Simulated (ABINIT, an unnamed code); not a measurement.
# Lattice dynamics of H (I4/mmm) in two programs, part 4 of 5

How does H (I4/mmm) vibrate, and is this structure a minimum?

ABINIT 10.8.3; DFT LDA, scalar-relativistic, plane waves, PseudoDojo norm-conserving pseudopotentials.

So far, lowest frequency on the path (cm⁻¹): step 8 (interpolated phonon bands) -205. Also highest frequency (cm⁻¹): step 8 4133. The relaxed cell has a = 2.820, c = 3.855 Å (conventional setting).

### 10. Modes with the sum rule

anaddb reads the merged derivatives and imposes the acoustic sum rule.

File anaddb.abi:

```
ddb_filepath "gamma_DDB"
output_file "anaddb.abo"
outdata_prefix "anaddb"
asr 1
chneut 1
enunit 2
eivec 1
nph1l 1
qph1l 0.0 0.0 0.0 1.0
dieflag 1
nph2l 3
qph2l 
    1.0 0.0 0.0 0.0
    0.0 0.0 1.0 0.0
    1.0 1.0 1.0 0.0
```

File mrgddb.in:

```
gamma_DDB
merged
2
dfpt_gammao_DS2_DDB
gso_DDB
```

Launch:

```bash
> mrgddb < mrgddb.in > mrgddb.log
> OMP_NUM_THREADS=1 anaddb anaddb.abi > anaddb.log
```

anaddb.abo, the main output file:

```text
[banners, grids, parts of the stress and lines that vanish by symmetry left out]
-outvars_anaddb: echo values of input variables ----------------------

 Flags :
[...]
Dielectric Tensor and Effective Charges
[...]
Effective charge tensors after
[...]
Phonon wavevector (reduced coordinates) :  0.00000  0.00000  0.00000
 Phonon energies in Hartree :
[...]
Phonon energies in meV     :
-  0.000000E+00  0.000000E+00  0.000000E+00  2.690049E+01  2.690049E+01
-  5.052810E+02
 Phonon frequencies in cm-1    :
-  0.000000E+00  0.000000E+00  0.000000E+00  2.169671E+02  2.169671E+02
-  4.075366E+03
 Phonon frequencies in Thz     :
-  0.000000E+00  0.000000E+00  0.000000E+00  6.504509E+00  6.504509E+00
-  1.221764E+02
 Phonon energies in Kelvin  :
-  0.000000E+00  0.000000E+00  0.000000E+00  3.121672E+02  3.121672E+02
-  5.863543E+03
[...]
-  1  0.00000000E+00  0.00000000E+00  1.64963405E-02
-     0.00000000E+00  0.00000000E+00  0.00000000E+00
-  2  0.00000000E+00  0.00000000E+00  1.64963405E-02
-     0.00000000E+00  0.00000000E+00  0.00000000E+00
[...]
-  1  0.00000000E+00 -1.64963405E-02  0.00000000E+00
-     0.00000000E+00  0.00000000E+00  0.00000000E+00
-  2  0.00000000E+00 -1.64963405E-02  0.00000000E+00
-     0.00000000E+00  0.00000000E+00  0.00000000E+00
[...]
-  1  1.64963405E-02  0.00000000E+00  0.00000000E+00
-     0.00000000E+00  0.00000000E+00  0.00000000E+00
-  2  1.64963405E-02  0.00000000E+00  0.00000000E+00
-     0.00000000E+00  0.00000000E+00  0.00000000E+00
[...]
-  1  3.75687208E-05 -1.64962977E-02  0.00000000E+00
-     0.00000000E+00  0.00000000E+00  0.00000000E+00
-  2 -3.75687208E-05  1.64962977E-02  0.00000000E+00
-     0.00000000E+00  0.00000000E+00  0.00000000E+00
[...]
-  1  1.64962977E-02  3.75687208E-05  0.00000000E+00
-     0.00000000E+00  0.00000000E+00  0.00000000E+00
-  2 -1.64962977E-02 -3.75687208E-05  0.00000000E+00
-     0.00000000E+00  0.00000000E+00  0.00000000E+00
[...]
-     1          0.000000     0.000000     0.000000     0.000000
-     2          0.000000     0.000000     0.000000     0.000000
-     3          0.000000     0.000000     0.000000     0.000000
-     4          0.000000     0.000000     0.000000     0.000000
-     5          0.000000     0.000000     0.000000     0.000000
[...]
-   1     Real    0.0000E+00  0.0000E+00  0.0000E+00  0.0000E+00  0.0000E+00  0.0000E+00  0.0000E+00
[...]
-   2     Real    0.0000E+00  0.0000E+00  0.0000E+00  0.0000E+00  0.0000E+00  0.0000E+00  0.0000E+00
[...]
-   3     Real    0.0000E+00  0.0000E+00  0.0000E+00  0.0000E+00  0.0000E+00  0.0000E+00  0.0000E+00
[...]
-   4     Real    0.0000E+00  0.0000E+00  0.0000E+00  0.0000E+00  0.0000E+00  0.0000E+00  0.0000E+00
[...]
-   5     Real    0.0000E+00  0.0000E+00  0.0000E+00  0.0000E+00  0.0000E+00  0.0000E+00  0.0000E+00
[...]
Phonon at Gamma, with non-analyticity in the
[...]
Phonon energies in Hartree :
[...]
Phonon energies in meV     :
-  0.000000E+00  0.000000E+00  0.000000E+00  2.690049E+01  2.690049E+01
-  5.052810E+02
 Phonon frequencies in cm-1    :
-  0.000000E+00  0.000000E+00  0.000000E+00  2.169671E+02  2.169671E+02
-  4.075366E+03
 Phonon frequencies in Thz     :
-  0.000000E+00  0.000000E+00  0.000000E+00  6.504509E+00  6.504509E+00
-  1.221764E+02
 Phonon energies in Kelvin  :
-  0.000000E+00  0.000000E+00  0.000000E+00  3.121672E+02  3.121672E+02
-  5.863543E+03
[...]
-  1  0.00000000E+00  0.00000000E+00  1.64963405E-02
-     0.00000000E+00  0.00000000E+00  0.00000000E+00
-  2  0.00000000E+00  0.00000000E+00  1.64963405E-02
-     0.00000000E+00  0.00000000E+00  0.00000000E+00
[...]
-  1  0.00000000E+00 -1.64963405E-02  0.00000000E+00
-     0.00000000E+00  0.00000000E+00  0.00000000E+00
-  2  0.00000000E+00 -1.64963405E-02  0.00000000E+00
-     0.00000000E+00  0.00000000E+00  0.00000000E+00
[...]
Phonon at Gamma, with non-analyticity in the
[...]
Phonon energies in Hartree :
[...]
Phonon energies in meV     :
-  0.000000E+00  0.000000E+00  0.000000E+00  2.690049E+01  2.690049E+01
-  5.052810E+02
 Phonon frequencies in cm-1    :
-  0.000000E+00  0.000000E+00  0.000000E+00  2.169671E+02  2.169671E+02
-  4.075366E+03
 Phonon frequencies in Thz     :
-  0.000000E+00  0.000000E+00  0.000000E+00  6.504509E+00  6.504509E+00
-  1.221764E+02
 Phonon energies in Kelvin  :
-  0.000000E+00  0.000000E+00  0.000000E+00  3.121672E+02  3.121672E+02
-  5.863543E+03
[...]
Phonon at Gamma, with non-analyticity in the
[...]
Phonon energies in Hartree :
[...]
Phonon energies in meV     :
-  0.000000E+00  0.000000E+00  0.000000E+00  2.690049E+01  2.690049E+01
-  5.052810E+02
 Phonon frequencies in cm-1    :
-  0.000000E+00  0.000000E+00  0.000000E+00  2.169671E+02  2.169671E+02
-  4.075366E+03
 Phonon frequencies in Thz     :
-  0.000000E+00  0.000000E+00  0.000000E+00  6.504509E+00  6.504509E+00
-  1.221764E+02
 Phonon energies in Kelvin  :
-  0.000000E+00  0.000000E+00  0.000000E+00  3.121672E+02  3.121672E+02
-  5.863543E+03
[...]
-  1  0.00000000E+00 -1.64963405E-02  0.00000000E+00
-     0.00000000E+00  0.00000000E+00  0.00000000E+00
-  2  0.00000000E+00 -1.64963405E-02  0.00000000E+00
-     0.00000000E+00  0.00000000E+00  0.00000000E+00
[...]
-  1  1.64963405E-02  0.00000000E+00  0.00000000E+00
-     0.00000000E+00  0.00000000E+00  0.00000000E+00
-  2  1.64963405E-02  0.00000000E+00  0.00000000E+00
-     0.00000000E+00  0.00000000E+00  0.00000000E+00
[...]
-  1  3.75687208E-05 -1.64962977E-02  0.00000000E+00
-     0.00000000E+00  0.00000000E+00  0.00000000E+00
-  2 -3.75687208E-05  1.64962977E-02  0.00000000E+00
-     0.00000000E+00  0.00000000E+00  0.00000000E+00
[...]
-  1  1.64962977E-02  3.75687208E-05  0.00000000E+00
-     0.00000000E+00  0.00000000E+00  0.00000000E+00
-  2 -1.64962977E-02 -3.75687208E-05  0.00000000E+00
-     0.00000000E+00  0.00000000E+00  0.00000000E+00
[...]
Direction                     Dielectric constant
[...]
0.00000   0.00000   1.00000      2.27975753
   1.00000   1.00000   1.00000      2.00848275
-
```

No LO-TO term; unit eigenvectors of the mass-weighted matrix, from anaddb's displacements. Modes at Γ:

| mode | frequency (cm⁻¹) |
| --- | --- |
| 1 | 0.0 |
| 2 | 0.0 |
| 3 | 0.0 |
| 4 | 217.0 |
| 5 | 217.0 |
| 6 | 4075.4 |

Displacements in mode 5 (217.0 cm⁻¹), the largest set to 1:
```
H1   1.00  0.00  0.00
H2  -1.00  0.00  0.00
```

Displacements in mode 6 (4075.4 cm⁻¹), the largest set to 1:
```
H1   0.00  0.00  1.00
H2   0.00  0.00 -1.00
```

(Part 4 of 5 ends here.)

[Host names and launcher messages were left out of these logs when they were recorded.]

[Logs are printed without paths, hosts, clocks, repeated set-up lines and the standing remarks that a program may print on its own settings, such as how far it seeks lower states.]

[Hosts, paths, dates, database ids (printed as entryN), source tags and the programs' standing remarks are cut or masked in the printed files.]
